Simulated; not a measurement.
Rows from a G0W0 calculation on TiS3 (P2_1/m) (G0W0 on LDA, plane waves, PAW; 6×10×4 mesh, 487 empty bands, screening to 130 eV, hard PAW files), in eV. Spin-orbit coupling is left out.

The database entry behind the starting cell differs from later determinations by our own check (axes up to 0.6 % short), so it need not match the best structure at ambient conditions.

| row | k | band | start | Σx | Σc at the solution | Vxc |
| --- | --- | --- | --- | --- | --- | --- |
| A | (0.000, 0.000, -0.500) | c1 | 8.159 | -11.393 | -5.785 | -17.987 |
| B | Γ | c2 | 8.609 | -12.204 | -6.220 | -19.291 |
| C | Γ | v1 | 8.019 | -18.363 | 0.654 | -17.745 |
| D | (0.000, 0.000, -0.500) | c2 | 8.806 | -12.380 | -6.221 | -19.427 |
| E | (0.000, 0.000, -0.500) | v1 | 8.001 | -18.243 | 0.629 | -17.652 |
| F | Γ | c1 | 8.336 | -11.534 | -5.707 | -18.001 |

Q: Give the quasiparticle energies and the shift of each level.

The quasiparticle equation reads E = start + Σx + Σc(E) − Vxc.

| row | E (eV) | shift (eV) |
| --- | --- | --- |
| A | 8.968 | +0.808 |
| B | 9.476 | +0.867 |
| C | 8.056 | +0.037 |
| D | 9.632 | +0.826 |
| E | 8.038 | +0.038 |
| F | 9.095 | +0.759 |

The gap over the computed points goes from 0.14 eV to 0.91 eV.

Limits: not at the basis limit; coarse k mesh.

The run (G0W0, LDA, TiS3, 8 atoms, k-mesh 6×10×4, cutoff 740 eV, 487 empty bands, screening cutoff 130 eV, contour deformation) took 3.4 min on 1 × NVIDIA GB200 (shared by up to 2 runs) with 16 threads of Arm Neoverse V2, shared host.

[Runs of the session that timed out or met a known fault of the program may be left out.]

[Cells called generated may have been cut or substituted from an entry of the Crystallography Open Database or the Materials Project.]

[Hosts, paths, dates, database ids (printed as entryN), source tags and the programs' standing remarks are cut or masked in the printed files.]
